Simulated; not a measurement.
# Be (Im-3m, 1 atom in the cell): phonons up a ladder of methods

Wanted: the same phonon run on Be (Im-3m, 1 atom in the cell) at several levels of theory.

Main program and level: unnamed code; DFT PBEsol, scalar-relativistic, plane waves, PAW, in the first sound run; inputs show where later runs differ.

This is a report of a sequence of runs, with most program output left out.

This is not the structure that Be takes at ambient pressure and room temperature (hexagonal, No. 194); it is a model or a phase of other conditions.

## (1) The starting structure

It takes space group Im-3m (No. 229, cubic). Conventional cell: a = 2.506 Å, b = 2.506 Å, c = 2.506 Å, α = 90.00°, β = 90.00°, γ = 90.00°. Nearest to Be lie 8 Be at 2.17 Å.

Structure file:

```cif
data_structure
_symmetry_space_group_name_H-M 'Im-3m'
_symmetry_Int_Tables_number 229
_cell_length_a 2.5062
_cell_length_b 2.5062
_cell_length_c 2.5062
_cell_angle_alpha 90.000
_cell_angle_beta 90.000
_cell_angle_gamma 90.000
_cell_volume 15.74
loop_
_atom_site_label
_atom_site_type_symbol
_atom_site_symmetry_multiplicity
_atom_site_Wyckoff_symbol
_atom_site_fract_x
_atom_site_fract_y
_atom_site_fract_z
_atom_site_occupancy
Be1 Be 2 a 0.00000 0.00000 0.00000 1
```

## (2) Relaxation

Harmonic phonons are second derivatives at a point where the forces vanish, and they are wanted at zero stress, so atoms and cell are relaxed first.

Contents of input.yaml:

```yaml
crystal:
  lattice:
    - [-1.2531209513, 1.2531209513, 1.2531209513]
    - [1.2531209513, -1.2531209513, 1.2531209513]
    - [1.2531209513, 1.2531209513, -1.2531209513]
  atoms:
    - { symbol: Be, position: [0.0, 0.0, 0.0] }
kpoints:
  mp_grid: { grid: [20, 20, 20] }
hamiltonian:
  xc: pbesol
scf:
  occupations: { method: gaussian, width: 0.1 }
output:
  forces: true
  stress: true
  eigenvalues: true
relax:
  adjacent_minimum: "off"
  f_tol: 0.005
  max_steps: 80
  cell: { stress_tol: 0.05 }
```

Run with:

```bash
$ dft run input.yaml --threads 4 --pin off --max-ram 7168MiB --backend cpu --events-out ev --progress --plain --runs-dir out
```

Wall time 1.8 s (4 threads of AMD EPYC 9R14 (Zen 4), shared host); peak memory 0.34 GiB.

Relaxation path:

| step | energy less that of the first step (eV) | largest force component (eV/Å) | pressure (GPa) | volume (Å³) |
| --- | --- | --- | --- | --- |
| 1 | 0.0000 | 0.0000 | -1.97 | 7.87 |
| 2 | -0.0006 | 0.0000 | -0.93 | 7.80 |
| 3 | -0.0008 | 0.0000 | 0.02 | 7.74 |
| 4* | -0.0008 | 0.0000 | 0.01 | 7.74 |

Relaxation steps marked * repeat the geometry before them on a plane-wave basis chosen anew for their cell, so energy and pressure can jump there.

| conventional cell, symmetrised | before | after | change |
| --- | --- | --- | --- |
| a (Å) | 2.506 | 2.493 | -0.5 % |
| b (Å) | 2.506 | 2.493 | -0.5 % |
| c (Å) | 2.506 | 2.493 | -0.5 % |
| volume (Å³/atom) | 7.87 | 7.74 | -1.6 % |

Final coordinates:

```
Be
1.0
    -1.24635    1.24635    1.24635
     1.24635   -1.24635    1.24635
     1.24635    1.24635   -1.24635
Be
1
Cartesian
  0.0000 0.0000 0.0000
```

Numbers from this step:

| Quantity | Value |
| --- | --- |
| pressure | 0.01299 GPa |
| volume per atom | 7.744 Å³ |
| gap on the k-mesh | 0 eV |

In this step the volume went from 7.87 to 7.74 Å³/atom.

## (3) Relaxing to small forces for the phonons

Phonons need a cell at rest on their own settings, so the relaxation is repeated with tight tolerances on forces and stress on the k mesh and occupations of the first response run.

input.yaml, the sections that differ from step 2:

```yaml
crystal:
  lattice:
    - [-1.2463463771, 1.2463463771, 1.2463463771]
    - [1.2463463771, -1.2463463771, 1.2463463771]
    - [1.2463463771, 1.2463463771, -1.2463463771]
  atoms:
    - { symbol: Be, position: [0.0, 0.0, 0.0] }
scf:
  occupations: { method: methfessel_paxton, width: 0.15 }
relax:
  adjacent_minimum: "off"
  f_tol: 0.001
  max_steps: 60
  cell: { stress_tol: 0.01 }
# kpoints, hamiltonian, output: as in step 2
```

Elapsed: 1.1 s, on 4 threads; peak memory 0.34 GiB.

Little changed from the start: no atom moved by 0.005 Å and no cell edge by 0.1 %.

Numbers from this step:

* pressure: 0.006476 GPa

The forces vanish by symmetry and the pressure is 0.006 GPa, within the tolerances set. The cell now holds 7.74 Å³/atom.

## (4) Phonons at this level, cutoff 420 eV, level PBEsol, PAW

Phonons at the base level, against which the other rungs are read.

input.yaml, the sections that differ from step 3:

```yaml
output:
  eigenvalues: true
phonons:
  method: dfpt
  qmesh: [4, 4, 4]
  temperatures: { t_max: 1000, t_step: 50 }
  qpath:
    path:
      - [[0.0, 0.0, 0.0], [0.5, -0.5, 0.5], [0.0, 0.0, 0.5], [0.0, 0.0, 0.0], [0.25, 0.25, 0.25], [0.5, -0.5, 0.5]]
      - [[0.25, 0.25, 0.25], [0.0, 0.0, 0.5]]
    npoints: 10
# crystal, kpoints, hamiltonian, scf: as in step 3
# relax: removed
```

Wall time 32 s (4 threads); peak memory 1.1 GiB.

Numbers from this step:

| Item | Value |
| --- | --- |
| sum-rule residual before enforcement | 1.59e-5 eV/Å² |
| lowest frequency on the path | -104.4 cm⁻¹ |
| highest frequency on the path or at a solved wavevector | 678.2 cm⁻¹ |
| lowest mode on the q mesh (acoustic modes at Γ apart) | -104.4 cm⁻¹ |

Interpolated from a 4×4×4 q mesh, rough between the solved points. The phonon branches at the labelled points (cm⁻¹):

| point | branch 1 | branch 2 | branch 3 |
| --- | --- | --- | --- |
| Γ | 0 | 0 | 0 |
| halfway | 491 | 507 | 507 |
| H | 671 | 671 | 671 |
| halfway | 518 | 635 | 678 |
| N | -104 | 605 | 677 |
| halfway | 84 | 442 | 496 |
| Γ | 0 | 0 | 0 |
| halfway | 274 | 274 | 634 |
| P | 442 | 442 | 442 |
| halfway | 522 | 618 | 618 |
| H | 671 | 671 | 671 |
| jump to P | 442 | 442 | 442 |
| halfway | 221 | 541 | 606 |
| N | -104 | 605 | 677 |

Acoustic zeros apart, the lowest mode solved is imaginary, 104.4i cm⁻¹, so the energy falls along it.

## (5) Relaxation at the next level, cutoff 420 eV, level LDA, PAW

LDA is the simplest rung. It overbinds, so a smaller cell is to be expected. The cell is relaxed at this level first, starting from the base cell; the level goes from PBEsol, PAW to LDA, PAW.

This step: DFT LDA, scalar-relativistic, plane waves, PAW.

input.yaml, the sections that differ from step 4:

```yaml
hamiltonian:
  xc: lda
output:
  forces: true
  stress: true
  eigenvalues: true
relax:
  adjacent_minimum: "off"
  f_tol: 0.001
  max_steps: 60
  cell: { stress_tol: 0.01 }
# crystal, kpoints, scf: as in step 4
# phonons: removed
```

Elapsed: 2 s, on 4 threads; peak memory 0.33 GiB; 4.3 s of CPU time.

Relaxation path:

| step | energy less that of the first step (eV) | largest force component (eV/Å) | pressure (GPa) | volume (Å³) |
| --- | --- | --- | --- | --- |
| 1 | 0.0000 | 0.0000 | -4.71 | 7.74 |
| 2 | -0.0033 | 0.0000 | -2.34 | 7.59 |
| 3 | -0.0044 | 0.0000 | 0.11 | 7.45 |
| 4 | -0.0044 | 0.0000 | 0.00 | 7.46 |
| 5* | -0.0043 | 0.0000 | -0.01 | 7.46 |

Relaxation steps marked * repeat the geometry before them on a plane-wave basis chosen anew for their cell, so energy and pressure can jump there.

| conventional cell, symmetrised | before | after | change |
| --- | --- | --- | --- |
| a (Å) | 2.493 | 2.462 | -1.2 % |
| b (Å) | 2.493 | 2.462 | -1.2 % |
| c (Å) | 2.493 | 2.462 | -1.2 % |
| volume (Å³/atom) | 7.74 | 7.46 | -3.7 % |

The relaxed structure:

```cif
data_structure
_symmetry_space_group_name_H-M 'P 1'
_symmetry_Int_Tables_number 1
_cell_length_a 2.1318
_cell_length_b 2.1318
_cell_length_c 2.1318
_cell_angle_alpha 109.471
_cell_angle_beta 109.471
_cell_angle_gamma 109.471
_cell_volume 7.46
loop_
_atom_site_label
_atom_site_type_symbol
_atom_site_fract_x
_atom_site_fract_y
_atom_site_fract_z
_atom_site_occupancy
Be1 Be 0.00000 0.00000 0.00000 1
```

Numbers from this step:

```yaml
pressure: -0.009998 GPa
volume_per_atom: 7.458 Å³
```

The volume is 7.46 Å³/atom, -3.7 % against the base level.

The cell shrank by 3.7 % in volume.

## (6) Phonons at this level, cutoff 420 eV, level LDA, PAW

Phonons at this level's own cell.

Contents of input.yaml:

```yaml
crystal:
  lattice:
    - [-1.2307927531, 1.2307927531, 1.2307927531]
    - [1.2307927531, -1.2307927531, 1.2307927531]
    - [1.2307927531, 1.2307927531, -1.2307927531]
  atoms:
    - { symbol: Be, position: [0.0, 0.0, 0.0] }
kpoints:
  mp_grid: { grid: [20, 20, 20] }
hamiltonian:
  xc: lda
scf:
  occupations: { method: methfessel_paxton, width: 0.15 }
output:
  eigenvalues: true
phonons:
  method: dfpt
  qmesh: [4, 4, 4]
  temperatures: { t_max: 1000, t_step: 50 }
  qpath:
    path:
      - [[0.0, 0.0, 0.0], [0.5, -0.5, 0.5], [0.0, 0.0, 0.5], [0.0, 0.0, 0.0], [0.25, 0.25, 0.25], [0.5, -0.5, 0.5]]
      - [[0.25, 0.25, 0.25], [0.0, 0.0, 0.5]]
    npoints: 10
```

Run time: 31 s. Hardware: 4 threads; peak memory 1 GiB.

Interpolated from a 4×4×4 q mesh, rough between the solved points. The phonon branches at the labelled points (cm⁻¹):

| point | branch 1 | branch 2 | branch 3 |
| --- | --- | --- | --- |
| Γ | 0 | 0 | 0 |
| halfway | 505 | 521 | 521 |
| H | 687 | 687 | 687 |
| halfway | 532 | 652 | 696 |
| N | -93 | 621 | 690 |
| halfway | 98 | 452 | 507 |
| Γ | 0 | 0 | 0 |
| halfway | 281 | 281 | 650 |
| P | 451 | 451 | 451 |
| halfway | 536 | 635 | 635 |
| H | 687 | 687 | 687 |
| jump to P | 451 | 451 | 451 |
| halfway | 228 | 554 | 620 |
| N | -93 | 621 | 690 |

The highest frequency on the path or at a solved wavevector is 696.0 cm⁻¹, +17.8 cm⁻¹ against the base run, at a volume -3.7 % from the base. Acoustic zeros apart, the lowest mode solved is imaginary, 92.7i cm⁻¹, so the energy falls along it.

## (7) Relaxation at the next level, cutoff 1197.3 eV, level PBEsol, PseudoDojo NC

Norm-conserving potentials of the PseudoDojo family are used (some regenerated from its inputs), which need a higher cutoff. With all else kept, this tests the treatment of the core. The cell is relaxed at this level first, starting from the base cell; the level goes from PBEsol, PAW to PBEsol, PseudoDojo NC, with a cutoff of 1197 eV.

This step: DFT PBEsol, scalar-relativistic, plane waves, PseudoDojo norm-conserving pseudopotentials.

Contents of input.yaml:

```yaml
crystal:
  lattice:
    - [-1.2463463771, 1.2463463771, 1.2463463771]
    - [1.2463463771, -1.2463463771, 1.2463463771]
    - [1.2463463771, 1.2463463771, -1.2463463771]
  atoms:
    - { symbol: Be, position: [0.0, 0.0, 0.0] }
kpoints:
  mp_grid: { grid: [20, 20, 20] }
hamiltonian:
  xc: pbesol
  pseudopotentials: { kind: nc, accuracy: standard }
scf:
  occupations: { method: methfessel_paxton, width: 0.15 }
output:
  forces: true
  stress: true
  eigenvalues: true
relax:
  adjacent_minimum: "off"
  f_tol: 0.001
  max_steps: 60
  cell: { stress_tol: 0.01 }
```

It took 3.1 s on 4 threads; peak memory 0.38 GiB.

Step by step:

| step | energy less that of the first step (eV) | largest force component (eV/Å) | pressure (GPa) | volume (Å³) |
| --- | --- | --- | --- | --- |
| 1 | 0.0000 | 0.0000 | 0.71 | 7.74 |
| 2 | -0.0001 | 0.0000 | 0.33 | 7.77 |
| 3 | -0.0001 | 0.0000 | 0.00 | 7.79 |
| 4* | -0.0001 | 0.0000 | 0.01 | 7.79 |

Relaxation steps marked * repeat the geometry before them on a plane-wave basis chosen anew for their cell, so energy and pressure can jump there.

| conventional cell, symmetrised | before | after | change |
| --- | --- | --- | --- |
| a (Å) | 2.493 | 2.497 | +0.2 % |
| b (Å) | 2.493 | 2.497 | +0.2 % |
| c (Å) | 2.493 | 2.497 | +0.2 % |
| volume (Å³/atom) | 7.74 | 7.79 | +0.6 % |

Final coordinates:

```xyz
1
Lattice="-1.2487 1.2487 1.2487 1.2487 -1.2487 1.2487 1.2487 1.2487 -1.2487" Properties=species:S:1:pos:R:3 pbc="T T T"
Be    0.0000    0.0000    0.0000
```

The volume is 7.79 Å³/atom, +0.6 % against the base level.

The cell grew by 0.6 % in volume.

## (8) Phonons at this level, cutoff 1197.3 eV, level PBEsol, PseudoDojo NC

input.yaml, the sections that differ from step 7:

```yaml
crystal:
  lattice:
    - [-1.2486528051, 1.2486528051, 1.2486528051]
    - [1.2486528051, -1.2486528051, 1.2486528051]
    - [1.2486528051, 1.2486528051, -1.2486528051]
  atoms:
    - { symbol: Be, position: [0.0, 0.0, 0.0] }
output:
  eigenvalues: true
phonons:
  method: dfpt
  qmesh: [4, 4, 4]
  temperatures: { t_max: 1000, t_step: 50 }
  qpath:
    path:
      - [[0.0, 0.0, 0.0], [0.5, -0.5, 0.5], [0.0, 0.0, 0.5], [0.0, 0.0, 0.0], [0.25, 0.25, 0.25], [0.5, -0.5, 0.5]]
      - [[0.25, 0.25, 0.25], [0.0, 0.0, 0.5]]
    npoints: 10
# kpoints, hamiltonian, scf: as in step 7
# relax: removed
```

Elapsed: 69 s, on 4 threads; peak memory 3.3 GiB; 3 min of CPU time.

The highest frequency on the path or at a solved wavevector is 677.1 cm⁻¹, -1.1 cm⁻¹ against the base run, at a volume +0.6 % from the base. Acoustic zeros apart, the lowest mode solved is imaginary, 105.8i cm⁻¹, so the energy falls along it.

## (9) Relaxation at the next level, cutoff 1197.3 eV, level LDA, NC

LDA is the simplest rung. It overbinds, so a smaller cell is to be expected. Norm-conserving potentials are used, which need a higher cutoff. The cell is relaxed at this level first, starting from the base cell; the level goes from PBEsol, PAW to LDA, NC, with a cutoff of 1197 eV. More than one thing changes, so a shift can't be laid on one alone.

This step: DFT LDA, scalar-relativistic, plane waves, norm-conserving pseudopotentials.

Contents of input.yaml:

```yaml
crystal:
  lattice:
    - [-1.2463463771, 1.2463463771, 1.2463463771]
    - [1.2463463771, -1.2463463771, 1.2463463771]
    - [1.2463463771, 1.2463463771, -1.2463463771]
  atoms:
    - { symbol: Be, position: [0.0, 0.0, 0.0] }
kpoints:
  mp_grid: { grid: [20, 20, 20] }
hamiltonian:
  xc: lda
  pseudopotentials: { kind: nc }
scf:
  occupations: { method: methfessel_paxton, width: 0.15 }
output:
  forces: true
  stress: true
  eigenvalues: true
relax:
  adjacent_minimum: "off"
  f_tol: 0.001
  max_steps: 60
  cell: { stress_tol: 0.01 }
```

It took 5 s on 4 threads; peak memory 0.38 GiB; 13 s of CPU time.

The steps of the relaxation:

| step | energy less that of the first step (eV) | largest force component (eV/Å) | pressure (GPa) | volume (Å³) |
| --- | --- | --- | --- | --- |
| 1 | 0.0000 | 0.0000 | -4.48 | 7.74 |
| 2 | -0.0030 | 0.0000 | -2.20 | 7.60 |
| 3 | -0.0040 | 0.0000 | 0.09 | 7.47 |
| 4 | -0.0040 | 0.0000 | 0.00 | 7.47 |
| 5* | -0.0039 | 0.0000 | -0.03 | 7.47 |
| 6 | -0.0039 | 0.0000 | 0.00 | 7.47 |
| 7* | -0.0039 | 0.0000 | 0.00 | 7.47 |

Relaxation steps marked * repeat the geometry before them on a plane-wave basis chosen anew for their cell, so energy and pressure can jump there.

| conventional cell, symmetrised | before | after | change |
| --- | --- | --- | --- |
| a (Å) | 2.493 | 2.463 | -1.2 % |
| b (Å) | 2.493 | 2.463 | -1.2 % |
| c (Å) | 2.493 | 2.463 | -1.2 % |
| volume (Å³/atom) | 7.74 | 7.47 | -3.5 % |

The relaxed structure:

```cif
data_structure
_symmetry_space_group_name_H-M 'P 1'
_symmetry_Int_Tables_number 1
_cell_length_a 2.1332
_cell_length_b 2.1332
_cell_length_c 2.1332
_cell_angle_alpha 109.471
_cell_angle_beta 109.471
_cell_angle_gamma 109.471
_cell_volume 7.47
loop_
_atom_site_label
_atom_site_type_symbol
_atom_site_fract_x
_atom_site_fract_y
_atom_site_fract_z
_atom_site_occupancy
Be1 Be 0.00000 0.00000 0.00000 1
```

The volume is 7.47 Å³/atom, -3.5 % against the base level.

The cell shrank by 3.5 % in volume.

## (10) Phonons at this level, cutoff 1197.3 eV, level LDA, NC

input.yaml, the sections that differ from step 9:

```yaml
crystal:
  lattice:
    - [-1.2315810873, 1.2315810873, 1.2315810873]
    - [1.2315810873, -1.2315810873, 1.2315810873]
    - [1.2315810873, 1.2315810873, -1.2315810873]
  atoms:
    - { symbol: Be, position: [0.0, 0.0, 0.0] }
output:
  eigenvalues: true
phonons:
  method: dfpt
  qmesh: [4, 4, 4]
  temperatures: { t_max: 1000, t_step: 50 }
  qpath:
    path:
      - [[0.0, 0.0, 0.0], [0.5, -0.5, 0.5], [0.0, 0.0, 0.5], [0.0, 0.0, 0.0], [0.25, 0.25, 0.25], [0.5, -0.5, 0.5]]
      - [[0.25, 0.25, 0.25], [0.0, 0.0, 0.5]]
    npoints: 10
# kpoints, hamiltonian, scf: as in step 9
# relax: removed
```

Wall time 64 s (4 threads); peak memory 3.2 GiB; 2.8 min of CPU time.

The highest frequency on the path or at a solved wavevector is 696.0 cm⁻¹, +17.8 cm⁻¹ against the base run, at a volume -3.5 % from the base. Acoustic zeros apart, the lowest mode solved is imaginary, 92.7i cm⁻¹, so the energy falls along it.

## (11) Side by side

Times are for 4 threads of AMD EPYC 9R14 (Zen 4), shared host. The runs compared:

| no. | level | highest frequency on the path or at a solved wavevector (cm⁻¹) | volume per atom (Å³) | lowest mode on the q mesh (acoustic modes at Γ apart) (cm⁻¹) | time | memory (GiB) |
| --- | --- | --- | --- | --- | --- | --- |
| 1 | PBEsol, PAW | 678.2 | 7.744 | -104.4 | 32 s | 1.1 |
| 2 | LDA, PAW | 696 | 7.458 | -92.67 | 31 s | 1.0 |
| 3 | PBEsol, PseudoDojo NC | 677.1 | 7.787 | -105.8 | 69 s | 3.3 |
| 4 | LDA, NC | 696 | 7.472 | -92.74 | 64 s | 3.2 |

The runs together. The phonon density of states by wavenumber; read off at these points; values in 1/cm⁻¹/cell:

| wavenumber (cm⁻¹) | PBEsol, PAW | LDA, PAW | PBEsol, PseudoDojo NC | LDA, NC |
| --- | --- | --- | --- | --- |
| -100.0 | 7.5e-5 | - | 9.5e-5 | - |
| -50.0 | 1.8e-4 | 1.2e-4 | 1.8e-4 | 1.2e-4 |
| 0.0 | 1.8e-4 | 1.3e-4 | 1.8e-4 | 1.3e-4 |
| 50.0 | 3.2e-4 | 2.7e-4 | 3.3e-4 | 2.7e-4 |
| 100.0 | 0.00128 | 0.00104 | 0.0013 | 0.00104 |
| 150.0 | 0.00203 | 0.00195 | 0.00203 | 0.00196 |
| 200.0 | 0.00266 | 0.00258 | 0.00266 | 0.00258 |
| 250.0 | 0.00302 | 0.00298 | 0.00303 | 0.00299 |
| 300.0 | 0.00319 | 0.00313 | 0.00319 | 0.00313 |
| 350.0 | 0.00353 | 0.00341 | 0.00354 | 0.00341 |
| 400.0 | 0.00369 | 0.00356 | 0.00369 | 0.00356 |
| 450.0 | 0.00445 | 0.00413 | 0.00447 | 0.00413 |
| 500.0 | 0.00529 | 0.00496 | 0.00532 | 0.00496 |
| 550.0 | 0.00655 | 0.00597 | 0.00660 | 0.00597 |
| 600.0 | 0.00932 | 0.00803 | 0.00932 | 0.00804 |
| 650.0 | 0.0139 | 0.00939 | 0.0147 | 0.00937 |
| 665.0 | 0.0237 | 0.0124 | 0.0228 | 0.0124 |

## (12) The ladder

All rungs together, with their cost.

Cost is the CPU time of the rung's last relaxation and its phonon run. Ladder, by row:

| level | volume (Å³/atom) | gap on mesh (eV) | highest optical mode at Γ (cm⁻¹) | lowest solved mode, acoustic zeros apart (cm⁻¹) | highest frequency (cm⁻¹) | zero-point energy (eV/cell) | mean ε∞ | core-minutes |
| --- | --- | --- | --- | --- | --- | --- | --- | --- |
| PBEsol, PAW | 7.744 | 0 | – | -104.4 | 678.2 | – | – | 1.4 |
| LDA, PAW | 7.458 | 0 | – | -92.7 | 696 | – | – | 1.4 |
| PBEsol, PseudoDojo NC | 7.787 | 0 | – | -105.8 | 677.1 | – | – | 3.2 |
| LDA, NC | 7.472 | 0 | – | -92.7 | 696 | – | – | 3 |

## (13) Summary of results

| Property | Result |
| --- | --- |
| highest frequency on the path or at a solved wavevector, PBEsol, PAW | 678 cm⁻¹ |
| highest frequency on the path or at a solved wavevector, LDA, PAW | 696 cm⁻¹ |
| highest frequency on the path or at a solved wavevector, PBEsol, PseudoDojo NC | 677 cm⁻¹ |
| highest frequency on the path or at a solved wavevector, LDA, NC | 696 cm⁻¹ |

What this shows: Across the rungs the highest frequency on the path or at a solved wavevector spans 677 cm⁻¹ (PBEsol, PseudoDojo NC) to 696 cm⁻¹ (LDA, PAW), a spread of 2.8 % of the base value, while the cell spans 7.46 (LDA, PAW) to 7.79 Å³/atom (PBEsol, PseudoDojo NC). The structure has imaginary modes at every level. The phonon runs cost from 79 s (LDA, PAW) to 3 min (PBEsol, PseudoDojo NC) of CPU time. With no gap, or one that is small against the smearing, the frequencies hang on the k mesh and the smearing, most of all near Kohn anomalies. A phonon run warned that its eigensolver left some bands unconverged in a pass. These are harmonic frequencies at zero temperature: anharmonic shifts, linewidths and thermal expansion are left out.

[Logs are printed without paths, hosts, clocks, repeated set-up lines and the standing remarks that a program may print on its own settings, such as how far it seeks lower states.]

[Hosts, paths, dates, database ids (printed as entryN), source tags and the programs' standing remarks are cut or masked in the printed files.]
